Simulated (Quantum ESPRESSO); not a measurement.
# Band extrema and thermoelectric coefficients of CaO (Lime)

Wanted: the gap, valleys, effective masses and constant-relaxation-time transport of CaO (Lime).

Main program and level: Quantum ESPRESSO 7.5; DFT PBE, scalar-relativistic, plane waves, PseudoDojo norm-conserving pseudopotentials, table sr-pbe-0.4.1-standard.

**1. The starting structure**

The structure is cubic, space group Fm-3m (No. 225). The conventional cell has a = 4.813 Å, b = 4.813 Å, c = 4.813 Å, α = 90.00°, β = 90.00°, γ = 90.00°. Ca has 6 O at 2.41 Å nearest. Nearest to O lie 6 Ca at 2.41 Å. Farther neighbours and most contacts between anions are not listed.

**2. A first look on a coarse mesh**

A cheap first run: it tells metal from semiconductor and sets the mesh and the occupations of what follows.

File probe.in:

```
&CONTROL
  calculation = 'scf'
  prefix      = 'x'
  outdir      = './tmp'
  pseudo_dir  = './pseudo'
  tprnfor     = .true.
  tstress     = .true.
  verbosity   = 'high'
/
&SYSTEM
  ibrav       = 0
  nat         = 2
  ntyp        = 2
  ecutwfc     = 84.0
  occupations = 'smearing'
  smearing    = 'gaussian'
  degauss     = 0.01
/
&ELECTRONS
  conv_thr         = 1.0d-07
  mixing_beta      = 0.7
  electron_maxstep = 100
/
ATOMIC_SPECIES
 Ca     40.0780  Ca.upf
 O      15.9990  O.upf
CELL_PARAMETERS angstrom
     0.000000000    2.406500000    2.406500000
     2.406500000    0.000000000    2.406500000
     2.406500000    2.406500000    0.000000000
ATOMIC_POSITIONS crystal
 Ca     0.000000000   0.000000000   0.000000000
 O      0.500000000   0.500000000   0.500000000
K_POINTS automatic
 6 6 6 0 0 0
```

Started as:

```bash
> OMP_NUM_THREADS=1 mpirun -n 4 pw.x -nk 4 -in probe.in > probe.out
```

What it wrote:

```text
Program PWSCF v.7.5

     This program is part of the open-source Quantum ESPRESSO suite
     for quantum simulation of materials; please cite
         "P. Giannozzi et al., J. Phys.:Condens. Matter 21 395502 (2009);
         "P. Giannozzi et al., J. Phys.:Condens. Matter 29 465901 (2017);
         "P. Giannozzi et al., J. Chem. Phys. 152 154105 (2020);
     in publications or presentations arising from this work. More details at

     Message from routine setup:
     using ibrav=0 with symmetry is DISCOURAGED, use correct ibrav instead

     G-vector sticks info
     --------------------
     sticks:   dense  smooth     PW     G-vecs:    dense   smooth      PW
     Sum         955     955    283                19603    19603    3143

     Using Slab Decomposition

     bravais-lattice index     =            0
     lattice parameter (alat)  =       6.4313  a.u.
     unit-cell volume          =     188.0980 (a.u.)^3
     number of atoms/cell      =            2
     number of atomic types    =            2
     number of electrons       =        16.00
     number of Kohn-Sham states=           12
     kinetic-energy cutoff     =      84.0000  Ry
     charge density cutoff     =     336.0000  Ry
     scf convergence threshold =      1.0E-07
     mixing beta               =       0.7000
     number of iterations used =            8  plain     mixing
     Exchange-correlation= PBE
                           (   1   4   3   4   0   0   0)

     celldm(1)=   6.431314  celldm(2)=   0.000000  celldm(3)=   0.000000
     celldm(4)=   0.000000  celldm(5)=   0.000000  celldm(6)=   0.000000

     crystal axes: (cart. coord. in units of alat)
               a(1) = (   0.000000   0.707107   0.707107 )
               a(2) = (   0.707107   0.000000   0.707107 )
               a(3) = (   0.707107   0.707107   0.000000 )

     reciprocal axes: (cart. coord. in units 2 pi/alat)
               b(1) = ( -0.707107  0.707107  0.707107 )
               b(2) = (  0.707107 -0.707107  0.707107 )
               b(3) = (  0.707107  0.707107 -0.707107 )

     PseudoPot. # 1 for Ca read from file:
     ./pseudo/Ca.upf
     Pseudo is Norm-conserving + core correction, Zval = 10.0
     Using radial grid of 1766 points,  6 beta functions with:
                l(1) =   0
                l(2) =   0
                l(3) =   1
                l(4) =   1
                l(5) =   2
                l(6) =   2

     PseudoPot. # 2 for O  read from file:
     ./pseudo/O.upf
     Pseudo is Norm-conserving + core correction, Zval =  6.0
     Using radial grid of  936 points,  5 beta functions with:
                l(1) =   0
                l(2) =   0
                l(3) =   1
                l(4) =   1
                l(5) =   2

     atomic species   valence    mass     pseudopotential
     Ca               10.00    40.07800     Ca( 1.00)
     O                 6.00    15.99900     O ( 1.00)

     48 Sym. Ops., with inversion, found

                                    s                        frac. trans.

      isym =  1     identity

 cryst.   s( 1) = (     1          0          0      )
                  (     0          1          0      )
                  (     0          0          1      )

 cart.    s( 1) = (  1.0000000 -0.0000000  0.0000000 )
                  ( -0.0000000  1.0000000  0.0000000 )
                  ( -0.0000000  0.0000000  1.0000000 )

      isym =  2     180 deg rotation - cart. axis [0,0,1]

 cryst.   s( 2) = (     0          1         -1      )
                  (     1          0         -1      )
                  (     0          0         -1      )

 cart.    s( 2) = ( -1.0000000  0.0000000  0.0000000 )
                  (  0.0000000 -1.0000000  0.0000000 )
                  (  0.0000000 -0.0000000  1.0000000 )

      isym =  3     180 deg rotation - cart. axis [0,1,0]

 cryst.   s( 3) = (     0         -1          1      )
                  (     0         -1          0      )
                  (     1         -1          0      )

 cart.    s( 3) = ( -1.0000000 -0.0000000 -0.0000000 )
                  (  0.0000000  1.0000000 -0.0000000 )
                  (  0.0000000  0.0000000 -1.0000000 )

      isym =  4     180 deg rotation - cart. axis [1,0,0]

 cryst.   s( 4) = (    -1          0          0      )
                  (    -1          0          1      )
                  (    -1          1          0      )

 cart.    s( 4) = (  1.0000000  0.0000000 -0.0000000 )
                  ( -0.0000000 -1.0000000 -0.0000000 )
                  ( -0.0000000 -0.0000000 -1.0000000 )

      isym =  5     180 deg rotation - cart. axis [1,1,0]

 cryst.   s( 5) = (    -1          0          1      )
[...]
cart.    s( 5) = ( -0.0000000  1.0000000 -0.0000000 )
[...]
isym =  6     180 deg rotation - cart. axis [1,-1,0]

 cryst.   s( 6) = (     0         -1          0      )
[...]
cart.    s( 6) = (  0.0000000 -1.0000000 -0.0000000 )
[...]
isym =  7      90 deg rotation - cart. axis [0,0,-1]

 cryst.   s( 7) = (     0          1          0      )
[...]
cart.    s( 7) = (  0.0000000  1.0000000  0.0000000 )
[...]
isym =  8      90 deg rotation - cart. axis [0,0,1]

 cryst.   s( 8) = (     1          0         -1      )
[...]
cart.    s( 8) = ( -0.0000000 -1.0000000  0.0000000 )
[...]
isym =  9     180 deg rotation - cart. axis [1,0,1]

 cryst.   s( 9) = (    -1          1          0      )
[...]
cart.    s( 9) = (  0.0000000  0.0000000  1.0000000 )
[...]
isym = 10     180 deg rotation - cart. axis [-1,0,1]

 cryst.   s(10) = (     0          0         -1      )
[...]
cart.    s(10) = ( -0.0000000  0.0000000 -1.0000000 )
[...]
isym = 11      90 deg rotation - cart. axis [0,1,0]

 cryst.   s(11) = (     0          0          1      )
[...]
cart.    s(11) = ( -0.0000000 -0.0000000  1.0000000 )
[...]
isym = 12      90 deg rotation - cart. axis [0,-1,0]

 cryst.   s(12) = (     1         -1          0      )
[...]
cart.    s(12) = (  0.0000000 -0.0000000 -1.0000000 )
[...]
isym = 13     180 deg rotation - cart. axis [0,1,1]

 cryst.   s(13) = (     1          0          0      )
[...]
cart.    s(13) = ( -1.0000000  0.0000000 -0.0000000 )
[...]
isym = 14     180 deg rotation - cart. axis [0,1,-1]

[...]
14.7768  16.0743  16.0743  16.2339

     occupation numbers
     1.0000   1.0000   1.0000   1.0000   1.0000   1.0000   1.0000   1.0000
     0.0000   0.0000   0.0000   0.0000

          k = 0.2357 0.0000-0.0000 (  2453 PWs)   bands (ev):

   -29.8957 -11.0059 -10.7447 -10.7447  -7.3461   6.5547   7.5610   7.5610
    13.1315  13.5816  14.9158  14.9158

     occupation numbers
     1.0000   1.0000   1.0000   1.0000   1.0000   1.0000   1.0000   1.0000
     0.0000   0.0000   0.0000   0.0000

          k = 0.3536 0.1179-0.1179 (  2451 PWs)   bands (ev):

   -29.8545 -11.3510 -10.7859 -10.7823  -7.0311   5.9463   7.0362   7.2040
    13.0504  14.9115  15.7471  15.8528

     occupation numbers
     1.0000   1.0000   1.0000   1.0000   1.0000   1.0000   1.0000   1.0000
     0.0000   0.0000   0.0000   0.0000

          k =-0.2357-0.4714 0.4714 (  2450 PWs)   bands (ev):

   -29.8211 -11.6122 -10.8469 -10.7849  -6.7678   5.5628   6.5930   6.7578
    14.0224  15.3163  16.3186  16.7605

     occupation numbers
     1.0000   1.0000   1.0000   1.0000   1.0000   1.0000   1.0000   1.0000
     0.0000   0.0000   0.0000   0.0000

          k =-0.1179-0.3536 0.3536 (  2445 PWs)   bands (ev):

   -29.8293 -11.5696 -10.8785 -10.7429  -6.7680   5.5679   6.6357   6.8068
    14.3640  15.1231  15.6956  16.3543

     occupation numbers
     1.0000   1.0000   1.0000   1.0000   1.0000   1.0000   1.0000   1.0000
     0.0000   0.0000   0.0000   0.0000

          k = 0.0000-0.2357 0.2357 (  2445 PWs)   bands (ev):

[...]
occupation numbers
[...]
k = 0.4714 0.0000-0.0000 (  2453 PWs)   bands (ev):

[...]
occupation numbers
[...]
k =-0.1179-0.5893 0.5893 (  2436 PWs)   bands (ev):

[...]
occupation numbers
[...]
k =-0.0000-0.4714 0.4714 (  2440 PWs)   bands (ev):

[...]
occupation numbers
[...]
k =-0.7071 0.0000 0.0000 (  2450 PWs)   bands (ev):

   -29.7988 -11.2772 -10.9116 -10.9116  -7.4820   6.4454   7.3707   7.3707
    11.4076  15.7681  16.6136  17.2417

     occupation numbers
     1.0000   1.0000   1.0000   1.0000   1.0000   1.0000   1.0000   1.0000
     0.0000   0.0000   0.0000   0.0000

          k =-0.2357-0.4714 0.7071 (  2433 PWs)   bands (ev):

   -29.8219 -11.4053 -10.9400 -10.8194  -6.9900   5.9284   6.7882   7.0060
    13.1520  15.2791  16.1814  16.4063

     occupation numbers
     1.0000   1.0000   1.0000   1.0000   1.0000   1.0000   1.0000   1.0000
     0.0000   0.0000   0.0000   0.0000

          k =-0.1179-0.3536 0.5893 (  2442 PWs)   bands (ev):

   -29.8055 -11.4027 -11.0103 -10.8775  -6.9682   6.0429   6.6621   6.7501
    14.2726  14.2759  16.3897  16.8087

     occupation numbers
     1.0000   1.0000   1.0000   1.0000   1.0000   1.0000   1.0000   1.0000
     0.0000   0.0000   0.0000   0.0000

          k =-0.7071 0.2357 0.0000 (  2436 PWs)   bands (ev):

   -29.7980 -11.1874 -11.0563 -11.0046  -7.2007   6.5377   6.6866   6.9413
    12.7764  15.3948  16.0584  17.4060

     occupation numbers
     1.0000   1.0000   1.0000   1.0000   1.0000   1.0000   1.0000   1.0000
     0.0000   0.0000   0.0000   0.0000

     the Fermi energy is     9.3812 ev

!    total energy              =    -110.77445139 Ry
     estimated scf accuracy    <       0.00000009 Ry
     smearing contrib. (-TS)   =      -0.00000000 Ry
     internal energy E=F+TS    =    -110.77445139 Ry

     The total energy is F=E-TS. E is the sum of the following terms:
     one-electron contribution =     -25.34129561 Ry
     hartree contribution      =      20.74236472 Ry
     xc contribution           =     -23.24112772 Ry
     ewald contribution        =     -82.93439277 Ry

     convergence has been achieved in   8 iterations

     Forces acting on atoms (cartesian axes, Ry/au):

     atom    1 type  1   force =    -0.00000000   -0.00000000    0.00000000
     atom    2 type  2   force =     0.00000000    0.00000000   -0.00000000
     The non-local contrib.  to forces
     atom    1 type  1   force =     0.00000000    0.00000000    0.00000000
     atom    2 type  2   force =     0.00000000    0.00000000   -0.00000000
     The ionic contribution  to forces
     atom    1 type  1   force =     0.00000000    0.00000000    0.00000000
     atom    2 type  2   force =     0.00000000   -0.00000000    0.00000000
     The local contribution  to forces
     atom    1 type  1   force =     0.00000000   -0.00000000   -0.00000000
     atom    2 type  2   force =    -0.00000000   -0.00000000   -0.00000000
     The core correction contribution to forces
     atom    1 type  1   force =    -0.00000000    0.00000000   -0.00000000
     atom    2 type  2   force =    -0.00000000    0.00000000   -0.00000000
     The Hubbard contrib.    to forces
     atom    1 type  1   force =     0.00000000    0.00000000    0.00000000
     atom    2 type  2   force =     0.00000000    0.00000000    0.00000000
     The SCF correction term to forces
     atom    1 type  1   force =    -0.00000000    0.00000000    0.00000000
     atom    2 type  2   force =    -0.00000000    0.00000000    0.00000000

     Total force =     0.000000     Total SCF correction =     0.000000

     Computing stress (Cartesian axis) and pressure

          total   stress  (Ry/bohr**3)                   (kbar)     P=        9.38
   0.00006376  -0.00000000  -0.00000000            9.38       -0.00       -0.00
  -0.00000000   0.00006376   0.00000000           -0.00        9.38        0.00
  -0.00000000   0.00000000   0.00006376           -0.00        0.00        9.38

     kinetic stress (kbar)  25500.95      0.00     -0.00
                                0.00  25500.95     -0.00
                               -0.00      0.00  25500.95

     local   stress (kbar)  -6965.97      0.00      0.00
                                0.00  -6965.97      0.00
                                0.00      0.00  -6965.97

     nonloc. stress (kbar)   2800.81      0.00      0.00
                                0.00   2800.81      0.00
                                0.00      0.00   2800.81

     hartree stress (kbar)   5407.30      0.00      0.00
                                0.00   5407.30      0.00
                                0.00      0.00   5407.30

     exc-cor stress (kbar)   -469.97     -0.00      0.00
                               -0.00   -469.97      0.00
                                0.00      0.00   -469.97

     corecor stress (kbar)  -4643.68     -0.00      0.00
                               -0.00  -4643.68      0.00
                                0.00      0.00  -4643.68

     ewald   stress (kbar) -21620.06      0.00      0.00
                                0.00 -21620.06      0.00
                                0.00      0.00 -21620.06

     hubbard stress (kbar)      0.00      0.00      0.00
                                0.00      0.00      0.00
                                0.00      0.00      0.00

     DFT-D   stress (kbar)      0.00      0.00      0.00
[...]
XDM     stress (kbar)      0.00      0.00      0.00
[...]
dft-nl  stress (kbar)      0.00      0.00      0.00
                                0.00      0.00      0.00
                                0.00      0.00      0.00

     TS-vdW  stress (kbar)      0.00      0.00      0.00
                                0.00      0.00      0.00
                                0.00      0.00      0.00

     MDB     stress (kbar)      0.00      0.00      0.00
                                0.00      0.00      0.00
                                0.00      0.00      0.00

     3D-RISM stress (kbar)      0.00      0.00      0.00
                                0.00      0.00      0.00
                                0.00      0.00      0.00

     Writing all to output data dir ./tmp/x.save/ :
     XML data file, charge density, pseudopotentials, collected wavefunctions

   JOB DONE.
```

It took 3.2 s on 4 MPI ranks of Arm Neoverse V1, shared host; peak memory 0.08 GiB; 13 s of CPU time.

A gap read on the k-mesh alone can miss the band edges.

This step gave:

* free energy: -1507.1632 eV
* energy per atom: -753.5816 eV
* volume per atom: 13.94 Å³
* pressure: 0.9380 GPa
* gap on the ground-state mesh: 3.663 eV

The cell starts near rest (0.9 GPa), and the mesh shows a gap of 3.66 eV.

[end of part 1 of 4]

[Launcher and loader lines and one remark on files are left out of these logs.]

[Logs are printed without paths, hosts, clocks, repeated set-up lines and the standing remarks that a program may print on its own settings, such as how far it seeks lower states.]

[Hosts, paths, dates, database ids (printed as entryN), source tags and the programs' standing remarks are cut or masked in the printed files.]
